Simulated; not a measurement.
## NaB (Fm-3m): phonon inputs changed

Aim: a phonon run on NaB (Fm-3m) at the usual settings, then tests of other inputs against it.

Method: DFT PBEsol, scalar-relativistic, plane waves, PAW.

## 1. Set-up

The structure is cubic, space group Fm-3m (No. 225). The conventional cell has a = 5.305 Å, b = 5.305 Å, c = 5.305 Å, α = 90.00°, β = 90.00°, γ = 90.00°. Nearest to Na lie 6 B at 2.65 Å. Nearest to B lie 6 Na at 2.65 Å. Farther neighbours are not listed.

## 2. Modes at Γ

The cell comes from relaxations at this level that are not shown. The zone centre comes first: it holds the modes that light can see, as far as symmetry allows. No field response is asked, since the mesh shows no gap.

input.yaml reads:

```yaml
crystal:
  lattice:
    - [0.0, 2.6524525913, 2.6524525913]
    - [2.6524525913, 0.0, 2.6524525913]
    - [2.6524525913, 2.6524525913, 0.0]
  atoms:
    - { symbol: Na, position: [0.0, 0.0, 0.0] }
    - { symbol: B, position: [0.5, 0.5, 0.5] }
kpoints:
  mp_grid: { grid: [12, 12, 12] }
hamiltonian:
  xc: pbesol
scf:
  occupations: { method: methfessel_paxton, width: 0.15 }
output:
  eigenvalues: true
phonons:
  method: dfpt
```

The run is started by

```bash
$ dft run input.yaml --threads 4 --pin off --max-ram 7168MiB --backend cpu --events-out ev --progress --plain --runs-dir out
```

Numbers of over 12 decimals in the logs are rounded to 6 here.

Log:

```text
Engine: dft, x86_64-unknown-linux-gnu
Pseudopotentials: kind: paw
Pseudopotential: Na, paw, valence charge 9, recommended cutoff 420 eV (normal), Na.paw
Pseudopotential: B, paw, valence charge 3, recommended cutoff 420 eV (normal), B.paw
Functional definition: PBEsol
  exchange = pbesol_x
  correlation = pbesol_c
Crystal: 2 atoms, lattice volume = 37.323 Å³
Basis set: ecut = 420 eV, 725 PW (Γ), exchange–correlation on 54×54×54 points (8 copies of the dense FFT grid, shifted against one another)
Bands: 10, of which v1, the nominal top of the filled ones, is band 6 counted from 1 (5 counted from 0)
Symmetry: 48 space group operations
k-points: 163 of 1728 (irreducible under 8 space group operations, time reversal used)
Non-local potential: Na, projectors of the file, l = 0: 3, l = 1: 2, l = 2: 1
Non-local potential: B, projectors of the file, l = 0: 2, l = 1: 2, l = 2: 1
PAW form: soft (Blöchl's): semilocal exchange-correlation on the pseudo side does not see the compensation charge
PAW frozen core: Na, regenerated for the run's functional, and the local potential with it (the file was generated under x = pbe(κ = 0.804, μ = 0.219515), c = pbe(β = 0.066725))
PAW frozen core: B, regenerated for the run's functional, and the local potential with it (the file was generated under x = pbe(κ = 0.804, μ = 0.219515), c = pbe(β = 0.066725))
PAW one-centre angular grid: Na, 110 points (default); XC on 64 Gauss nodes
PAW one-centre angular grid: B, 110 points (default); XC on 64 Gauss nodes
Initial density: superposition of atomic densities (neutral atoms: chi_scale 0, normalization atom), corrected by the library's trained network
Initial wavefunctions: pseudopotential atomic-orbital guess
Functional: x = pbesol(κ = 0.804, μ = 0.123457), c = pbesol(β = 0.046)
SCF iter   1: F=—  HF=-1624.680076 eV  |F-HF|=—  |Δ(HF+E_count)|=         —  Δρ=3.16e-3  dr2=2.50e-3  ethr=1.77e-3  ⟨swp⟩=4.9  Hψ=8901  notcnv=0
preconditioner: auto → none  [metal: Δε(μ)=0.058 eV  Ē_g=8.016 eV  σ=0.150 eV  W_gap=0.30  n_scr=8 (ndim 8)  ℏωp=12.2 eV  f_vac=0.000  D(μ)=1.13/eV (n_scr^D=8)  sad-step TF]
SCF iter   2: F=—  HF=-1624.678355 eV  |F-HF|=—  |Δ(HF+E_count)|=   1.72e-3  S|Δr|=    0.00e0  Δρ=1.00e-3  dr2=3.91e-4  ethr=2.08e-5  ⟨swp⟩=2.3  Hψ=3851  notcnv=0
SCF iter   3: F=—  HF=-1624.678189 eV  |F-HF|=—  |Δ(HF+E_count)|=   1.66e-4  S|Δr|=    0.00e0  Δρ=2.24e-4  dr2=1.56e-5  ethr=3.26e-6  ⟨swp⟩=2.0  Hψ=2505  notcnv=0
SCF iter   4: F=—  HF=-1624.678187 eV  |F-HF|=—  |Δ(HF+E_count)|=   1.98e-6  S|Δr|=    0.00e0  Δρ=1.17e-4  dr2=5.53e-6  ethr=1.30e-7  ⟨swp⟩=2.0  Hψ=2611  notcnv=0
SCF iter   5: F=—  HF=-1624.678186 eV  |F-HF|=—  |Δ(HF+E_count)|=   3.49e-7  S|Δr|=    0.00e0  Δρ=6.84e-5  dr2=1.88e-6  ethr=4.60e-8  ⟨swp⟩=1.2  Hψ=1686  notcnv=0
SCF iter   6: F=—  HF=-1624.678184 eV  |F-HF|=—  |Δ(HF+E_count)|=   2.37e-6  S|Δr|=    0.00e0  Δρ=3.75e-6  dr2=2.42e-9  ethr=1.57e-8  ⟨swp⟩=2.9  Hψ=2636  notcnv=0
SCF iter   7: F=—  HF=-1624.678184 eV  |F-HF|=—  |Δ(HF+E_count)|=   2.59e-7  S|Δr|=    0.00e0  Δρ=7.10e-7  dr2=2.36e-10  ethr=2.01e-11  ⟨swp⟩=2.0  Hψ=2594  notcnv=0
SCF iter   8: F=-1624.678184 eV  HF=-1624.678184 eV  |F-HF|=2.50e-12  |Δ(HF+E_count)|=  8.59e-11  S|Δr|=    0.00e0  Δρ=9.71e-8  dr2=3.70e-12  ethr=1.00e-12  ⟨swp⟩=4.0  Hψ=6696  notcnv=0
SCF 1 converged in 8 iterations: F = -1624.678184 eV  dr2 = 3.70e-12
  greatest PAW one-centre occupation: 0.999 electrons in one spin orbital (limit 2), on the Na atom at site 0 (counted from 0), in its partial waves of l = 0
DFPT response loops at Γ: preconditioner auto → Kerker (q_TF=auto, 2.258 Å⁻¹) (partly filled bands, converged f_vac=0.000); β = 1.00, the filter's whole step (`scf.mixing.beta` (0.50) is not read by the response loops under this deck's `scf.mixing.preconditioner`; to damp them name `kerker` or `kerker_dos`, under which they read `scf.mixing.beta`, and type it under 1.00, their step now; both keys bind the ground state too); Broyden in place of MSR1
SCF converged after 8 iterations
Stability not checked: this state was not tested for a lower state beside it, because cold or Methfessel-Paxton smearing, or corrected tetrahedra, fill the levels in a way that the test cannot read (fill_not_monotonic; see scf.lower_state_search)
Free energy (F): -1624.678184 eV
Harris-Foulkes:  -1624.678184 eV  (|F-HF|=2.50e-12)
Internal energy: -1624.677152 eV  (E = F + TS)
E sigma→0 (E₀):  -1624.677926 eV
Entropy (-TS):   -0.001033 eV (-0.516 meV/atom)
Fermi energy:    2.880952 eV
--- Per-component energies (eV) ---
  E_band       = -216.933057
  E_kinetic    = 155.886219
  E_local      = -1374.907760  (includes V_loc(G=0)·N_el)
  E_nonlocal   = 131.888410
  E_hartree    = 496.437294
  E_xc         = -65.644768
  E_vxc        = -81.598571  (∫ρ·V_xc dr)
  E_paw        = -328.508480  (= ΣΔE_a)
  E_vpaw       = -41.075876  (= ΣTr[D̂ρ^β])
  E_aug_tail   = -0.000041  (compensation charges beyond the density's cutoff)
  E_ewald      = -639.897430
  E_core_change = 0.069405  (= ΣΔE_core)
  E_smearing   = -0.001033  (= −TS)
  E_closure    = 0.000000  (closes the sum)
  Σ components = -1624.678184   (vs F -1624.678184, Δ=0.00e0)
--- Band table (eV; the first three rows and the last of 163) ---
  k-point 0: bands = ["-47.8939", "-19.9813", "-19.9813", "-19.9813", "-4.3873", "5.3616", "5.3616", "5.3616", "10.6503", "13.1471"]
  k-point 1: bands = ["-47.8937", "-19.9846", "-19.9816", "-19.9816", "-4.2995", "5.0279", "5.3099", "5.3099", "10.8376", "12.6326"]
  k-point 2: bands = ["-47.8933", "-19.9937", "-19.9826", "-19.9826", "-4.0416", "4.1928", "5.1758", "5.1758", "10.9913", "12.2932"]
  k-point 162: bands = ["-47.8910", "-20.0112", "-20.0112", "-19.9987", "-1.7165", "2.2903", "2.2903", "3.3623", "11.6553", "12.1296"]
--- Phonons (Γ-DFPT): 2 representative perturbations + reference, on 163 of 1728 k-points (Σ response iterations 6) ---
  k mesh reduced under 8 symmetry operations, with k and −k counted as one. Each operation leaves every solved perturbation unchanged. A smaller set is not used because it would not reduce the number of displacements times k-points to solve
  ASR residual: 9.689e-5 → 0.000e0 eV/Å²; symmetrization residual: 2.210e-6 eV/Å²
  ASR residual per site (eV/Å²): 9.69e-5 4.90e-5
  Γ frequencies (cm⁻¹): 0.00 0.00 0.00 305.82 305.82 305.82
  non-analytic LO–TO correction: not included (Born effective charges unavailable; polar crystals: no LO–TO splitting at Γ)
```

Run time: 4.6 s. Hardware: 4 threads of Intel Xeon Platinum 8488C (Sapphire Rapids), shared host; peak memory 0.52 GiB.

The column dr2 measures how far the density is from self-consistency, as an energy; F and HF (Harris–Foulkes) agree once it is small.

Numbers from this step:

```
volume per atom                                         : 18.66 Å³
gap on the k-mesh                                       : 0 eV
sum-rule residual before enforcement                    : 9.69e-5 eV/Å²
point group                                             : m-3m
highest optical mode at the zone centre (no LO-TO term) : 305.8 cm⁻¹
lowest optical zone-centre mode                         : 305.8 cm⁻¹
```

Patterns of degenerate modes are one choice out of their space. The modes at Γ (shares of kinetic energy by element, %):

| mode | frequency (cm⁻¹) | symmetry | Na % | B % |
| --- | --- | --- | --- | --- |
| 1 | 0.0 | acoustic | 68 | 32 |
| 2 | 0.0 | acoustic | 68 | 32 |
| 3 | 0.0 | acoustic | 68 | 32 |
| 4 | 305.8 | T1u | 32 | 68 |
| 5 | 305.8 | T1u | 32 | 68 |
| 6 | 305.8 | T1u | 32 | 68 |

Displacements in mode 6 (305.8 cm⁻¹), the largest set to 1:
```
Na1  0.00  0.00 -0.47
B2   0.00  0.00  1.00
```

Before it was imposed, the acoustic sum rule was missed by 9.7e-5 eV/Å². Small misses are needed for a sound result but don't prove that mesh and cutoff are converged. The lowest optical mode is real, 306 cm⁻¹.

## 3. The dispersion

Stability and thermal properties need the whole zone. Linear response on a 4×4×4 q mesh gives force constants as far as a supercell of that size would.

input.yaml: that of step 2 with these lines changed.

```diff
@@ -18 +18,8 @@
   method: dfpt
+  qmesh: [4, 4, 4]
+  temperatures: { t_max: 1000, t_step: 50 }
+  qpath:
+    path:
+      - [[0.0, 0.0, 0.0], [0.5, 0.0, 0.5], [0.625, 0.25, 0.625]]
+      - [[0.375, 0.375, 0.75], [0.0, 0.0, 0.0], [0.5, 0.5, 0.5], [0.5, 0.25, 0.75], [0.5, 0.0, 0.5]]
+    npoints: 10
```

Log:

```text
[...]
Crystal: 2 atoms, lattice volume = 37.323 Å³
Basis set: ecut = 420 eV, 725 PW (Γ), exchange–correlation on 54×54×54 points (8 copies of the dense FFT grid, shifted against one another)
Bands: 10, of which v1, the nominal top of the filled ones, is band 6 counted from 1 (5 counted from 0)
Symmetry: 48 space group operations
k-points: 72 of 1728
[...]
SCF iter   1: F=—  HF=-1624.680084 eV  |F-HF|=—  |Δ(HF+E_count)|=         —  Δρ=3.16e-3  dr2=2.51e-3  ethr=1.77e-3  ⟨swp⟩=4.9  Hψ=3937  notcnv=0
[...]
SCF iter   8: F=-1624.678184 eV  HF=-1624.678184 eV  |F-HF|=1.59e-12  |Δ(HF+E_count)|=  6.87e-11  S|Δr|=    0.00e0  Δρ=7.98e-8  dr2=2.46e-12  ethr=1.00e-12  ⟨swp⟩=3.9  Hψ=2939  notcnv=0
SCF 1 converged in 8 iterations: F = -1624.678184 eV  dr2 = 2.46e-12
[...]
iter 1 solved again at ethr=2.87e-7 eV; its pass at ethr=3.10e-3 eV (dr2=3.45e-5 eV) is discarded
SCF iter   1: F=—  HF=-1624.678184 eV  |F-HF|=—  |Δ(HF+E_count)|=         —  Δρ=8.21e-7  dr2=1.56e-10  ethr=2.87e-7  ⟨swp⟩=3.0  Hψ=5974  notcnv=0
eigensolver tolerance schedule: the retry pair's looser diagonalisation over-reported the residual by 220672.53 of it (diagonalisation noise at an unbounded share of the residual, at the tolerance the schedule requests for it); recorded, not acted on — ethr = c·dr2/N_el stays at c = 1.0e-1
[...]
SCF iter   2: F=—  HF=-1624.678184 eV  |F-HF|=—  |Δ(HF+E_count)|=   5.27e-7  S|Δr|=    0.00e0  Δρ=7.54e-7  dr2=1.15e-10  ethr=1.30e-12  ⟨swp⟩=3.3  Hψ=1594  notcnv=0
[...]
SCF iter   4: F=-1624.678184 eV  HF=-1624.678184 eV  |F-HF|=6.82e-13  |Δ(HF+E_count)|=  1.86e-11  S|Δr|=    0.00e0  Δρ=5.56e-8  dr2=5.85e-13  ethr=1.00e-12  ⟨swp⟩=1.0  Hψ=2100  notcnv=0
SCF 2 converged in 4 iterations: F = -1624.678184 eV  dr2 = 5.85e-13
phonons: the bands overlap, so this run is a metal and interpolates without the dipole-dipole term. If the crystal is really an insulator or semiconductor, its LO-TO splitting is missing
NSCF: frozen V_eff on 72 k-points
[...]
DFPT response loops at q = (0, 0, 0) (fractional): preconditioner auto → Kerker (q_TF=auto, 2.258 Å⁻¹) (partly filled bands, converged f_vac=0.000); β = 1.00, the filter's whole step (`scf.mixing.beta` (0.50) is not read by the response loops under this deck's `scf.mixing.preconditioner`; to damp them name `kerker` or `kerker_dos`, under which they read `scf.mixing.beta`, and type it under 1.00, their step now; both keys bind the ground state too); Broyden in place of MSR1
[...]
SCF converged after 8 iterations
[...]
Free energy (F): -1624.678184 eV
[...]
Internal energy: -1624.677152 eV  (E = F + TS)
E sigma→0 (E₀):  -1624.677926 eV
Entropy (-TS):   -0.001033 eV (-0.516 meV/atom)
Fermi energy:    2.880952 eV
[...]
--- Band table (eV; the first three rows and the last of 72) ---
[...]
--- Phonons (Γ-DFPT): 2 representative perturbations + reference (Σ response iterations 6) ---
  ASR residual: 8.097e-5 → 0.000e0 eV/Å²; symmetrization residual: 2.190e-6 eV/Å²
  ASR residual per site (eV/Å²): 8.10e-5 3.88e-5
  Γ frequencies (cm⁻¹): 0.00 0.00 0.00 305.82 305.82 305.82
--- Phonons (arbitrary-q DFPT): 8 irreducible q on the 4×4×4 mesh ---
  q = [0.0000, 0.0000, 0.0000] (star 1, of the zone-centre solve; hermiticity 1.73e-6, symmetrization 1.08e-12): -0.00 0.00 0.00 305.82 305.82 305.82
  q = [0.0000, 0.0000, 0.2500] (star 8, 2 solved perturbations on 936 of 1728 k-point pairs; hermiticity 6.88e-7, symmetrization 6.68e-13): 66.46 108.51 108.51 263.07 281.51 281.51
[...]
q = [0.0000, 0.2500, 0.2500] (star 6, 4 solved perturbations in 1608 linear systems a pass and spin channel, the states on 510 of 1728 k-point pairs; hermiticity 6.75e-7, symmetrization 7.72e-13): -79.91 -79.91 183.67 218.54 299.93 299.93
[...]
sum rule: each row above includes the acoustic sum rule's correction from the zone centre's row sums; it moved no ω² by more than (0.99 cm⁻¹)²
  mesh force constants: q→R imaginary residual 8.43e-18; ASR residual 8.097e-5 → 0.000e0 eV/Å²; symmetrization residual 2.220e-15 eV/Å²
  interpolated dispersion: 62 rows × 6 modes
  density of states and harmonic sums: on the 20×20×20 q-mesh, interpolated from the force constants of a 4×4×4 supercell (no non-analytic term)
  largest difference from the sums on the solved wave vectors: F 8.35e-2 eV, S 1.14e-4 and C_V 3.15e-5 eV/K
  zero-point energy: 0.060574 eV/cell   skipped modes (ω ≤ 0): 396, of them read as no rigid motion or as one in doubt: 393 (1.545e0 modes/cell left out, lowest -206.40 cm⁻¹)   left out of the sums: 2.58e-1 of the cell's modes: C_V's classical limit lies that fraction below 3 k_B per atom; for a crystal, a wire or a layer, F and S can be off by more, and a phonons.interpolated_qmesh denser along its periods is the remedy for the sampling
```

It took 91 s on 4 threads; peak memory 1.7 GiB; 5.4 min of CPU time.

Numbers from this step:

* sum-rule residual before enforcement: 8.10e-5 eV/Å²
* lowest frequency on the path: -206.4 cm⁻¹
* highest frequency on the path or at a solved wavevector: 305.8 cm⁻¹
* lowest mode on the q mesh (acoustic modes at Γ apart): -206.4 cm⁻¹

Frequencies (cm⁻¹) solved at each irreducible wavevector; negative means imaginary. Frequencies by wavevector, by row:

```
q in reciprocal lattice units  star  mode 1  mode 2  mode 3  mode 4  mode 5  mode 6
                        0 0 0     1       0       0       0   305.8   305.8   305.8
                     0 0 0.25     8    66.5   108.5   108.5   263.1   281.5   281.5
                     0 0 -0.5     4   -68.5   181.8   181.8   197.7   235.8   235.8
                  0 0.25 0.25     6   -79.9   -79.9   183.7   218.5   299.9   299.9
                  0 0.25 -0.5    24  -148.3      57      59     251   279.2   281.1
                 0 0.25 -0.25    12  -112.6   131.1   180.7   193.2   242.6   299.7
                  0 -0.5 -0.5     3  -206.4  -131.5  -131.5   283.3   304.9   304.9
              0.25 -0.5 -0.25     6  -174.3  -174.3   186.6   206.5   287.4   287.4
```

Symmetry leaves 8 wavevectors to solve. The lowest mode among them, the acoustic zeros apart, lies at q = (0, -0.5, -0.5) and is imaginary, 206.4i cm⁻¹, so the energy falls along it.

## 4. Test: finite displacements in the unit cell alone

The change under test: finite displacements in the unit cell alone. Against the base run the input also has a cap on SCF iterations.

input.yaml, the sections that differ from step 3:

```yaml
scf:
  occupations: { method: methfessel_paxton, width: 0.15 }
  max_iter: 90
phonons:
  method: fd
# crystal, kpoints, hamiltonian, output: as in step 3
```

Log:

```text
Error: invalid value for `phonons.supercell`: required by the finite-displacement method on a deck with neither qmesh nor qpoints — the diagonal repeat sets the real-space truncation of the force constants; set supercell: [n1, n2, n3], or qmesh: [n1, n2, n3] to solve the wavevectors of that mesh each in its own smallest supercell, or method: dfpt for the supercell-free response
```

Elapsed: 0.02 s, on 4 threads; peak memory 0.18 GiB.

The program refused the input before any cycle.

The program's message: “Error: invalid value for `phonons.supercell`: required by the finite-displacement method on a deck with neither qmesh nor qpoints — the diagonal repeat sets the real-space truncation of the force cons …”

The fault put into the input: finite displacements without a supercell.

## 5. Test: a typed displacement of 0.0005 Å

The change under test: a typed displacement of 0.0005 Å. A short step drowns in force noise and a long one picks up anharmonic terms. Against the base run the input also has finite displacements, to which this key belongs, in place of linear response, in a 2×2×2 supercell.

input.yaml, the sections that differ from step 4:

```yaml
scf:
  occupations: { method: methfessel_paxton, width: 0.15 }
phonons:
  method: fd
  supercell: [2, 2, 2]
  temperatures: { t_max: 1000, t_step: 50 }
  qpath:
    path:
      - [[0.0, 0.0, 0.0], [0.5, 0.0, 0.5], [0.625, 0.25, 0.625]]
      - [[0.375, 0.375, 0.75], [0.0, 0.0, 0.0], [0.5, 0.5, 0.5], [0.5, 0.25, 0.75], [0.5, 0.0, 0.5]]
    npoints: 10
  amplitude: 0.0005
# crystal, kpoints, hamiltonian, output: as in step 4
```

Log:

```text
[...]
Crystal: 16 atoms, lattice volume = 298.581 Å³
Basis set: ecut = 420 eV, 5817 PW (Γ), exchange–correlation on 108×108×108 points (8 copies of the dense FFT grid, shifted against one another)
Bands: 66, of which v1, the nominal top of the filled ones, is band 48 counted from 1 (47 counted from 0)
Symmetry: 384 space group operations
k-points: 16 of 216
[...]
SCF iter   1: F=—  HF=-12997.425474 eV  |F-HF|=—  |Δ(HF+E_count)|=         —  Δρ=9.94e-9  dr2=1.84e-13  ethr=1.00e-12  ⟨swp⟩=3.0  Hψ=2666  notcnv=0
[...]
SCF iter   2: F=-12997.425474 eV  HF=-12997.425474 eV  |F-HF|=1.82e-12  |Δ(HF+E_count)|=  3.64e-12  S|Δr|=    0.00e0  Δρ=4.45e-9  dr2=5.07e-14  ethr=1.00e-12  ⟨swp⟩=3.0  Hψ=2665  notcnv=0
SCF 1 converged in 2 iterations: F = -12997.425474 eV  dr2 = 5.07e-14
[...]
Crystal: 2 atoms, lattice volume = 37.323 Å³
Basis set: ecut = 420 eV, 725 PW (Γ), exchange–correlation on 54×54×54 points (8 copies of the dense FFT grid, shifted against one another)
Bands: 10, of which v1, the nominal top of the filled ones, is band 6 counted from 1 (5 counted from 0)
Symmetry: 48 space group operations
k-points: 72 of 1728
[...]
SCF iter   2: F=-1624.678184 eV  HF=-1624.678184 eV  |F-HF|=1.06e-10  |Δ(HF+E_count)|=   6.19e-6  S|Δr|=    0.00e0  Δρ=6.43e-7  dr2=9.39e-11  ethr=1.00e-12  ⟨swp⟩=5.8  Hψ=3169  notcnv=0
SCF 2 converged in 2 iterations: F = -1624.678184 eV  dr2 = 9.39e-11
[...]
Symmetry: 8 space group operations
k-points: 30 of 216 (time reversal used)
[...]
SCF iter   8: F=-12997.425473 eV  HF=-12997.425473 eV  |F-HF|=0.00e0  |Δ(HF+E_count)|=  1.82e-12  S|Δr|=    0.00e0  Δρ=2.31e-9  dr2=2.59e-14  ethr=1.00e-12  ⟨swp⟩=4.0  Hψ=5323  notcnv=0
SCF 3 converged in 8 iterations: F = -12997.425473 eV  dr2 = 2.59e-14
[...]
SCF iter   7: F=-12997.425474 eV  HF=-12997.425474 eV  |F-HF|=9.09e-12  |Δ(HF+E_count)|=  5.46e-12  S|Δr|=    0.00e0  Δρ=7.84e-9  dr2=2.27e-13  ethr=1.00e-12  ⟨swp⟩=3.0  Hψ=7072  notcnv=0
SCF 4 converged in 7 iterations: F = -12997.425474 eV  dr2 = 2.27e-13
[...]
SCF converged after 2 iterations
[...]
Free energy (F): -12997.425474 eV
[...]
Internal energy: -12997.417213 eV  (E = F + TS)
E sigma→0 (E₀):  -12997.423409 eV
Entropy (-TS):   -0.008261 eV (-0.516 meV/atom)
Fermi energy:    2.880953 eV
[...]
--- Band table (eV; the first three rows and the last of 16) ---
  k-point 0: bands = [... 44 lower, 1.3506, 1.3506, 1.3506, 3.8924, 3.8924, 3.8924, 3.8924, 3.8924, ... 14 higher]
  k-point 1: bands = [... 44 lower, 1.4874, 1.4874, 1.4874, 3.6626, 3.6626, 3.6626, 3.9382, 3.9382, ... 14 higher]
  k-point 2: bands = [... 44 lower, 1.7515, 1.7515, 2.0737, 3.2618, 3.2618, 3.2618, 3.8778, 3.8778, ... 14 higher]
  k-point 15: bands = [... 44 lower, 2.3910, 2.3910, 2.6651, 2.6651, 2.6868, 2.6868, 3.1425, 3.1425, ... 14 higher]
--- Phonons: 2 displaced members + reference (amplitude 0.0005 Å, Σ member SCF iterations 15) ---
  symmetry images taken by strict's conditions (phonons.symmetry_images: auto; settled by no image being taken that strict refuses)
  ASR residual: 1.068e-4 → 0.000e0 eV/Å²; symmetrization residual: 6.601e-5 eV/Å²
  largest component of a force at the reference: 7.8e-29 eV/Å
  ASR residual per site (eV/Å²): 1.07e-4 7.94e-5
  Γ frequencies (cm⁻¹): 0.00 0.00 0.00 305.82 305.82 305.82
[...]
```

Wall time 35 s (4 threads); peak memory 1.1 GiB; 1.7 min of CPU time.

This step gave:

```
atoms in the supercell               : 16
sum-rule residual before enforcement : 1.07e-4 eV/Å²
```

Patterns of degenerate modes are one choice out of their space. The modes at Γ (shares of kinetic energy by element, %):

(Unchanged from step 2.)

With finite displacements and a typed displacement of 0.0005 Å in place of linear response, the modes at Γ move by less than 0.1 cm⁻¹.

(Continued in part 2 of 2.)

[Logs are printed without paths, hosts, clocks, repeated set-up lines and the standing remarks that a program may print on its own settings, such as how far it seeks lower states.]

[Hosts, paths, dates, database ids (printed as entryN), source tags and the programs' standing remarks are cut or masked in the printed files.]
